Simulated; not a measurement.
# Cost against accuracy in the optics of InF (model structure)

Settings are changed, step by step, from a base run on InF (model structure). The cell was made here by substitution or stacking, whether or not such a phase is known. It was built so: All Cl replaced by F and Tl replaced by In in the Pm-3m structure of TlCl.

Method: DFT, PBE, plane-wave PAW, default files, scalar-relativistic, independent-particle optical response without local fields.

**1. Set-up**

Symmetry: Pm-3m, No. 221, cubic system. The conventional cell has a = 3.163 Å, b = 3.163 Å, c = 3.163 Å, α = 90.00°, β = 90.00°, γ = 90.00°. Nearest to In lie 8 F at 2.74 Å. F has 8 In at 2.74 Å nearest. All Cl replaced by F and Tl replaced by In in the Pm-3m structure of TlCl. Farther neighbours and most contacts between anions are not listed.

As a file:

```cif
data_structure
_symmetry_space_group_name_H-M 'Pm-3m'
_symmetry_Int_Tables_number 221
_cell_length_a 3.1634
_cell_length_b 3.1634
_cell_length_c 3.1634
_cell_angle_alpha 90.000
_cell_angle_beta 90.000
_cell_angle_gamma 90.000
_cell_volume 31.66
loop_
_atom_site_label
_atom_site_type_symbol
_atom_site_symmetry_multiplicity
_atom_site_Wyckoff_symbol
_atom_site_fract_x
_atom_site_fract_y
_atom_site_fract_z
_atom_site_occupancy
In1 In 1 a 0.00000 0.00000 0.00000 1
F1 F 1 b 0.50000 0.50000 0.50000 1
```

**2. Relaxation**

The structure was built or cut out here, so it is relaxed before any spectrum is computed.

This step: DFT, PBE, plane-wave PAW, default files, scalar-relativistic, relaxation.

File input.yaml:

```yaml
crystal:
  lattice:
    - [3.16343806, 0.0, 0.0]
    - [0.0, 3.16343806, 0.0]
    - [0.0, 0.0, 3.16343806]
  atoms:
    - { symbol: In, position: [0.0, 0.0, 0.0] }
    - { symbol: F, position: [0.5, 0.5, 0.5] }
kpoints:
  mp_grid: { grid: [7, 7, 7] }
scf:
  occupations: { method: fermi_dirac, width: 0.05 }
hamiltonian:
  xc: pbe
  pseudopotentials: { kind: paw }
output:
  forces: true
  stress: true
relax:
  f_tol: 0.02
  max_steps: 50
  cell: {}
```

Run with:

```console
$ dft run input.yaml --threads 4 --pin off --max-ram 8192MiB --backend cpu --events-out ev --progress --plain --runs-dir out
```

Numbers of over 12 decimals in the logs are rounded to 6 here.

Output:

```text
Engine: dft, x86_64-unknown-linux-gnu
Pseudopotentials: kind: paw
Pseudopotential: In, paw, valence charge 13, recommended cutoff 420 eV (normal), In.paw
Pseudopotential: F, paw, valence charge 7, recommended cutoff 420 eV (normal), F.paw
Functional definition: PBE
  parameter kappa = 0.804
  parameter beta = 0.066725
  exchange = pbe_x(kappa = kappa, mu = beta*pi^2/3)
[...]
P = ⅓ Tr σ = -0.0066 GPa (-0.066 kbar)
--- Relaxed structure (6 steps of the walk, 6 accepted, 2 SCFs on fresh bases) ---
  F+E_penalty+E_count = -6406.35654667 eV   max|allowed force component| = 7.954e-30 eV/Å   (the final SCF, on the basis selected at the relaxed cell)
  cell:  # Å, volume = 38.1162 Å³
    - [3.365400, 0, 0]
    - [0, 3.365400, 0]
    - [0, 0, 3.365400]
  atoms:
    - { symbol: In, position: [0, 0, 0] }
    - { symbol: F, position: [0.500000, 0.500000, 0.500000] }
[key lines of the parts left out:]
SCF converged after 6 iterations
Free energy (F): -6406.356547 eV
Fermi energy:    7.307433 eV
```

Elapsed: 1.8 s, on 4 threads of Intel Xeon Platinum 8375C at 2.90GHz (Ice Lake), shared host; peak memory 0.38 GiB.

The steps of the relaxation:

| step | energy less that of the first step (eV) | largest force component (eV/Å) | pressure (GPa) | volume (Å³) |
| --- | --- | --- | --- | --- |
| 1 | 0.0000 | 0.0000 | 11.49 | 31.66 |
| 2 | -0.1539 | 0.0000 | 0.59 | 36.52 |
| 3 | -0.1538 | 0.0000 | 0.09 | 36.82 |
| 4 | -0.1537 | 0.0000 | 0.00 | 36.88 |
| 5* | -0.1870 | 0.0000 | 1.39 | 36.88 |
| 6 | -0.1894 | 0.0000 | 0.37 | 37.74 |
| 7 | -0.1886 | 0.0000 | -0.03 | 38.12 |
| 8* | -0.1921 | 0.0000 | -0.01 | 38.12 |

Relaxation steps marked * repeat the geometry before them on a plane-wave basis chosen anew for their cell, so energy and pressure can jump there.

Forces are held to the 48 operations that the run works with; a distortion that breaks them can't arise in this run.

| conventional cell, symmetrised | before | after | change |
| --- | --- | --- | --- |
| a (Å) | 3.163 | 3.365 | +6.4 % |
| b (Å) | 3.163 | 3.365 | +6.4 % |
| c (Å) | 3.163 | 3.365 | +6.4 % |
| volume (Å³/atom) | 15.83 | 19.06 | +20.4 % |

Final coordinates:

```xyz
2
Lattice="3.3654 0.0000 0.0000 0.0000 3.3654 0.0000 0.0000 0.0000 3.3654" Properties=species:S:1:pos:R:3 pbc="T T T"
In    0.0000    0.0000    0.0000
F     1.6827    1.6827    1.6827
```

The relaxation ends with a pressure of -0.01 GPa.

**3. Spectrum**

With the density converged, the vertical transitions are summed over the zone.

This step: DFT, PBE, plane-wave PAW, default files, scalar-relativistic, independent-particle optical response without local fields.

input.yaml, the sections that differ from step 2:

```yaml
crystal:
  lattice:
    - [3.3653998727, 0.0, 0.0]
    - [0.0, 3.3653998727, 0.0]
    - [0.0, 0.0, 3.3653998727]
  atoms:
    - { symbol: In, position: [0.0, 0.0, 0.0] }
    - { symbol: F, position: [0.5, 0.5, 0.5] }
kpoints:
  mp_grid: { grid: [9, 9, 9] }
output:
  optics:
    e_range: [0, 30]
    de: 0.05
    sigma: 0.15
    drude_damping: 0.2
    nscf_kmesh: { grid: [12, 12, 12] }
    bands: auto
# scf, hamiltonian: as in step 2
# relax: removed
```

Output:

```text
[...]
Crystal: 2 atoms, lattice volume = 38.116 Å³
Basis set: ecut = 420 eV, 739 PW (Γ)
Bands: 14, of which v1, the nominal top of the filled ones, is band 10 counted from 1 (9 counted from 0)
[...]
k-points: 35 of 729
[...]
SCF 1 converged in 8 iterations: F = -6406.354195 eV  dr2 = 6.35e-12
[...]
SCF converged after 8 iterations
Free energy (F): -6406.354195 eV
[...]
Fermi energy:    7.336622 eV
[...]
(head of the table of spectra)
# intraband_term = drude
# n_periodic_directions = 3
# eps1_interband_at_0(xx yy zz xy xz yz) = 8.925078 8.925078 8.925078 0.000000 -0.000000 -0.000000
# eps1_interband_at_0_completed(xx yy zz) = 8.952795 8.952795 8.952795
# k_sum = mesh_cells
# eps2_relative_error = 0.0008
# drude_weight_relative_error = 0.0072
# eps1_interband_at_0_relative_error = 0.0037
# f_sum_interband_n_eff(xx yy zz) = 18.318696 18.318696 18.318696
# f_sum_interband_n_eff_momentum_only(xx yy zz) = 9.403987 9.403987 9.403987
# fermi_ev = 7.273335
# fermi_mp_grid = 12 12 12
# fermi_mp_shift = 0 0 0
# occupation_method = fermi_dirac
# smearing_width_ev = 5e-2
# drude_damping_ev = 2e-1
# drude_plasma_energy_squared_ev2(xx yy zz xy xz yz) = 1.478784 1.478784 1.478784 0.000000 0.000000 0.000000
# drude_plasma_energy_ev(xx yy zz) = 1.216053 1.216053 1.216053
# f_sum_intraband_n_eff(xx yy zz) = 0.040879 0.040879 0.040879
# f_sum_n_eff(xx yy zz) = 18.359575 18.359575 18.359575 of n_electrons = 20.000000
```

Elapsed: 22 s, on 4 threads; peak memory 1.1 GiB.

Read-outs, printed or worked out from the files:

| Item | Value |
| --- | --- |
| main peak of the optical conductivity above 1 eV, first axis | 4.293 eV |
| centre of weight of the strongest loss peak in the window | 10.78 eV |
| Drude plasma energy, first axis | 1.216 eV |
| bands summed | 49 |
| spectra valid up to | 50.2932 eV |
| program's estimate of the k-sum error in Im epsilon | 0.08 % |
| electrons in the f-sum | 18.36 |

Table of Im ε, any direction by photon energy; read off at these points:

| photon energy (eV) | Im ε, any direction |
| --- | --- |
| 1.0 | 0.811 |
| 2.0 | 4.75 |
| 3.0 | 7.48 |
| 3.6 | 10.9 |
| 4.0 | 9.95 |
| 5.0 | 6.08 |
| 6.0 | 3.72 |
| 6.2 | 4.32 |
| 7.0 | 3.19 |
| 8.0 | 1.74 |
| 9.0 | 1.25 |
| 10.0 | 0.985 |
| 11.0 | 0.473 |
| 12.0 | 0.447 |
| 13.0 | 0.496 |
| 14.0 | 0.629 |
| 15.0 | 1.09 |
| 16.0 | 0.731 |
| 17.0 | 0.796 |
| 18.0 | 0.573 |
| 19.0 | 0.460 |
| 20.0 | 0.451 |
| 21.0 | 0.448 |
| 22.0 | 0.654 |
| 23.0 | 0.341 |
| 24.0 | 0.310 |
| 25.0 | 0.541 |
| 26.0 | 0.348 |
| 27.0 | 0.321 |
| 28.0 | 0.364 |
| 29.0 | 0.402 |
| 30.0 | 0.346 |

The Im ε, any direction has its highest peak at 3.55 eV.

**4. Cutoff, 700 eV**

The plane-wave cutoff bounds the basis of the wave functions.

Edit input.yaml of step 3 so:

```diff
@@ -15,2 +15,4 @@
   pseudopotentials: { kind: paw }
+basis:
+  ecutwfc: 700
 output:
```

Output:

```text
[...]
Crystal: 2 atoms, lattice volume = 38.116 Å³
Basis set: ecut = 700 eV, 1575 PW (Γ)
Bands: 14, of which v1, the nominal top of the filled ones, is band 10 counted from 1 (9 counted from 0)
[...]
k-points: 35 of 729
[...]
SCF 1 converged in 8 iterations: F = -6406.361251 eV  dr2 = 9.63e-13
[...]
SCF converged after 8 iterations
Free energy (F): -6406.361251 eV
[...]
Fermi energy:    7.336200 eV
[...]
(head of the table of spectra)
# intraband_term = drude
# n_periodic_directions = 3
[...]
# eps1_interband_at_0_completed(xx yy zz) = 8.954726 8.954726 8.954726
# k_sum = mesh_cells
# eps2_relative_error = 0.0009
# drude_weight_relative_error = 0.0074
# eps1_interband_at_0_relative_error = 0.0037
# f_sum_interband_n_eff(xx yy zz) = 18.314893 18.314893 18.314893
# f_sum_interband_n_eff_momentum_only(xx yy zz) = 9.403930 9.403930 9.403930
# fermi_ev = 7.272895
# fermi_mp_grid = 12 12 12
# fermi_mp_shift = 0 0 0
# occupation_method = fermi_dirac
# smearing_width_ev = 5e-2
# drude_damping_ev = 2e-1
[...]
# drude_plasma_energy_ev(xx yy zz) = 1.217186 1.217186 1.217186
# f_sum_intraband_n_eff(xx yy zz) = 0.040955 0.040955 0.040955
# f_sum_n_eff(xx yy zz) = 18.355849 18.355849 18.355849 of n_electrons = 20.000000
```

It took 24 s on 4 threads; peak memory 1.2 GiB; 95 s of CPU time.

Numbers from this step:

* Drude plasma energy, first axis: 1.217 eV
* spectra valid up to: 50.2772 eV
* program's estimate of the k-sum error in Im epsilon: 0.09 %

The runs together. Table of Im ε by photon energy; read off at these points:

| photon energy (eV) | base run | cutoff, 700 eV |
| --- | --- | --- |
| 1.0 | 0.811 | 0.817 |
| 2.0 | 4.75 | 4.75 |
| 3.0 | 7.48 | 7.48 |
| 3.6 | 10.9 | 10.9 |
| 4.0 | 9.95 | 9.95 |
| 5.0 | 6.08 | 6.08 |
| 6.0 | 3.72 | 3.72 |
| 6.2 | 4.32 | 4.32 |
| 7.0 | 3.19 | 3.19 |
| 8.0 | 1.74 | 1.74 |
| 9.0 | 1.25 | 1.25 |
| 10.0 | 0.985 | 0.985 |
| 11.0 | 0.473 | 0.473 |
| 12.0 | 0.447 | 0.447 |
| 13.0 | 0.496 | 0.497 |
| 14.0 | 0.629 | 0.629 |
| 15.0 | 1.09 | 1.09 |
| 16.0 | 0.731 | 0.730 |
| 17.0 | 0.796 | 0.796 |
| 18.0 | 0.573 | 0.572 |
| 19.0 | 0.460 | 0.460 |
| 20.0 | 0.451 | 0.451 |
| 21.0 | 0.448 | 0.447 |
| 22.0 | 0.654 | 0.654 |
| 23.0 | 0.341 | 0.341 |
| 24.0 | 0.310 | 0.310 |
| 25.0 | 0.541 | 0.543 |
| 26.0 | 0.348 | 0.347 |
| 27.0 | 0.321 | 0.322 |
| 28.0 | 0.364 | 0.364 |
| 29.0 | 0.402 | 0.402 |
| 30.0 | 0.346 | 0.346 |

The conductivity's main peak above 1 eV stays at 4.29 eV, the Drude plasma energy along the first axis stays at 1.22 eV and the centre of weight of the strongest loss peak stays at 10.8 eV, at about the same cost.

**5. Sum at the mesh points, shifted, 12×12×12**

How good is the plain sum over mesh points?

Edit input.yaml of step 4 so:

```diff
@@ -15,4 +15,2 @@
   pseudopotentials: { kind: paw }
-basis:
-  ecutwfc: 700
 output:
@@ -23,3 +21,4 @@
     drude_damping: 0.2
-    nscf_kmesh: { grid: [12, 12, 12] }
+    nscf_kmesh: { grid: [12, 12, 12], shift: [0.5, 0.5, 0.5] }
+    kdotp_interpolation: "off"
     bands: auto
```

Output:

```text
[...]
Crystal: 2 atoms, lattice volume = 38.116 Å³
Basis set: ecut = 420 eV, 739 PW (Γ)
Bands: 14, of which v1, the nominal top of the filled ones, is band 10 counted from 1 (9 counted from 0)
[...]
k-points: 35 of 729
[...]
SCF 1 converged in 8 iterations: F = -6406.354195 eV  dr2 = 6.35e-12
[...]
SCF converged after 8 iterations
Free energy (F): -6406.354195 eV
[...]
Fermi energy:    7.336622 eV
[...]
(head of the table of spectra)
# intraband_term = drude
# n_periodic_directions = 3
[...]
# eps1_interband_at_0_completed(xx yy zz) = 8.748895 8.748895 8.748895
# k_sum = mesh_points (output.optics.kdotp_interpolation: off)
# f_sum_interband_n_eff(xx yy zz) = 17.933949 17.933949 17.933949
# f_sum_interband_n_eff_momentum_only(xx yy zz) = 9.298057 9.298057 9.298057
# fermi_ev = 7.370692
# fermi_mp_grid = 12 12 12
# fermi_mp_shift = 1 1 1
# occupation_method = fermi_dirac
# smearing_width_ev = 5e-2
# intraband_participation_number = 29.407339 of 1728 mesh points
# intraband_mesh_spread = 2.362931
# drude_damping_ev = 2e-1
[...]
# drude_plasma_energy_ev(xx yy zz) = 2.201189 2.201189 2.201189
# intraband_mesh_error_estimate(xx yy zz lowest highest) = +0.533251 +0.533251 +0.533251 +0.533251 +0.533251
# f_sum_intraband_n_eff(xx yy zz) = 0.133940 0.133940 0.133940
# f_sum_n_eff(xx yy zz) = 18.067889 18.067889 18.067889 of n_electrons = 20.000000
```

Wall time 2.5 s (4 threads); peak memory 0.44 GiB; 7.8 s of CPU time.

Numbers from this step:

```
centre of weight of the strongest loss peak in the window : 10.82 eV
Drude plasma energy, first axis                           : 2.201 eV
bands summed                                              : 47
spectra valid up to                                       : 47.13 eV
electrons in the f-sum                                    : 18.07
```

The sum runs over mesh points 0.16 Å⁻¹ apart with no interpolation, so peaks are partly noise of the mesh, and the Drude plasma energy, a sum over the Fermi surface, isn't converged.

The Im ε has structure finer than the step of the table below, so its rows give means over 1 eV, whole bins alone (the curve runs from 0.3 to 30 eV). Peaks (eV: height): base run 3.5: 10.9; sum at the mesh points, shifted, 12×12×12 1.9: 9.30, 2.7: 9.14, 3.5: 15.6, 4.1: 15.4, 6.7: 5.77.

The runs together. Im ε against photon energy; means over each step:

| photon energy (eV) | base run | sum at the mesh points, shifted, 12×12×12 |
| --- | --- | --- |
| 1 | 1.95 | 2.14 |
| 2 | 5.08 | 5.85 |
| 3 | 7.95 | 8.22 |
| 4 | 10.0 | 10.1 |
| 5 | 5.84 | 5.93 |
| 6 | 3.69 | 3.03 |
| 7 | 3.09 | 3.35 |
| 8 | 1.79 | 1.88 |
| 9 | 1.28 | 1.36 |
| 10 | 0.989 | 0.963 |
| 11 | 0.546 | 0.523 |
| 12 | 0.481 | 0.480 |
| 13 | 0.498 | 0.483 |
| 14 | 0.660 | 0.674 |
| 15 | 0.924 | 0.901 |
| 16 | 0.809 | 0.832 |
| 17 | 0.852 | 0.847 |
| 18 | 0.581 | 0.587 |
| 19 | 0.463 | 0.488 |
| 20 | 0.453 | 0.418 |
| 21 | 0.461 | 0.445 |
| 22 | 0.584 | 0.611 |
| 23 | 0.349 | 0.342 |
| 24 | 0.328 | 0.334 |
| 25 | 0.533 | 0.520 |
| 26 | 0.402 | 0.418 |
| 27 | 0.323 | 0.322 |
| 28 | 0.376 | 0.361 |
| 29 | 0.376 | 0.391 |

The Drude plasma energy along the first axis goes from 1.22 to 2.20 eV and the centre of weight of the strongest loss peak stays at 10.8 eV, in 11 % of the base run's time.

**6. Sum at the mesh points, 12×12×12**

Edit input.yaml of step 5 so:

```diff
@@ -21,3 +21,3 @@
     drude_damping: 0.2
-    nscf_kmesh: { grid: [12, 12, 12], shift: [0.5, 0.5, 0.5] }
+    nscf_kmesh: { grid: [12, 12, 12] }
     kdotp_interpolation: "off"
```

Output:

```text
[...]
Crystal: 2 atoms, lattice volume = 38.116 Å³
Basis set: ecut = 420 eV, 739 PW (Γ)
Bands: 14, of which v1, the nominal top of the filled ones, is band 10 counted from 1 (9 counted from 0)
[...]
k-points: 35 of 729
[...]
SCF 1 converged in 8 iterations: F = -6406.354195 eV  dr2 = 6.35e-12
[...]
SCF converged after 8 iterations
Free energy (F): -6406.354195 eV
[...]
Fermi energy:    7.336622 eV
[...]
(head of the table of spectra)
# intraband_term = drude
# n_periodic_directions = 3
[...]
# eps1_interband_at_0_completed(xx yy zz) = 9.384734 9.384734 9.384734
# k_sum = mesh_points (output.optics.kdotp_interpolation: off)
# f_sum_interband_n_eff(xx yy zz) = 18.332380 18.332380 18.332380
# f_sum_interband_n_eff_momentum_only(xx yy zz) = 9.416351 9.416351 9.416351
# fermi_ev = 7.234862
# fermi_mp_grid = 12 12 12
# fermi_mp_shift = 0 0 0
# occupation_method = fermi_dirac
# smearing_width_ev = 5e-2
# intraband_participation_number = 8.727749 of 1728 mesh points
# intraband_mesh_spread = 3.408485
# drude_damping_ev = 2e-1
[...]
# drude_plasma_energy_ev(xx yy zz) = 1.351783 1.351783 1.351783
[...]
# f_sum_intraband_n_eff(xx yy zz) = 0.050514 0.050514 0.050514
# f_sum_n_eff(xx yy zz) = 18.382894 18.382894 18.382894 of n_electrons = 20.000000
```

It took 3.1 s on 4 threads; peak memory 0.48 GiB; 10 s of CPU time.

Numbers from this step:

* centre of weight of the strongest loss peak in the window: 10.68 eV
* Drude plasma energy, first axis: 1.352 eV
* bands summed: 49
* spectra valid up to: 50.3417 eV
* electrons in the f-sum: 18.38

The sum runs over mesh points 0.16 Å⁻¹ apart with no interpolation, so peaks are partly noise of the mesh, and the Drude plasma energy, a sum over the Fermi surface, isn't converged.

The Im ε has structure finer than the step of the table below, so its rows give means over 1 eV, whole bins alone (the curve runs from 0.3 to 30 eV). Peaks (eV: height): base run 3.5: 10.9; sum at the mesh points, 12×12×12 1.2: 7.36, 1.9: 6.53, 2.7: 9.41, 3.9: 11.5, 4.5: 11.3, 6.0: 7.62, 7.1: 4.03.

The runs together. Table of Im ε by photon energy; means over each step:

| photon energy (eV) | base run | sum at the mesh points, 12×12×12 |
| --- | --- | --- |
| 1 | 1.95 | 3.36 |
| 2 | 5.08 | 4.01 |
| 3 | 7.95 | 8.51 |
| 4 | 10.0 | 9.58 |
| 5 | 5.84 | 5.98 |
| 6 | 3.69 | 4.17 |
| 7 | 3.09 | 2.88 |
| 8 | 1.79 | 1.77 |
| 9 | 1.28 | 1.14 |
| 10 | 0.989 | 1.04 |
| 11 | 0.546 | 0.579 |
| 12 | 0.481 | 0.461 |
| 13 | 0.498 | 0.500 |
| 14 | 0.660 | 0.660 |
| 15 | 0.924 | 0.963 |
| 16 | 0.809 | 0.787 |
| 17 | 0.852 | 0.847 |
| 18 | 0.581 | 0.574 |
| 19 | 0.463 | 0.450 |
| 20 | 0.453 | 0.472 |
| 21 | 0.461 | 0.478 |
| 22 | 0.584 | 0.555 |
| 23 | 0.349 | 0.363 |
| 24 | 0.328 | 0.323 |
| 25 | 0.533 | 0.545 |
| 26 | 0.402 | 0.388 |
| 27 | 0.323 | 0.317 |
| 28 | 0.376 | 0.387 |
| 29 | 0.376 | 0.369 |

The Drude plasma energy along the first axis goes from 1.22 to 1.35 eV and the centre of weight of the strongest loss peak goes from 10.8 to 10.7 eV, in 14 % of the base run's time.

(Continued in part 2 of 2.)

[Logs are printed without paths, hosts, clocks, repeated set-up lines and the standing remarks that a program may print on its own settings, such as how far it seeks lower states.]

[Hosts, paths, dates, database ids (printed as entryN), source tags and the programs' standing remarks are cut or masked in the printed files.]
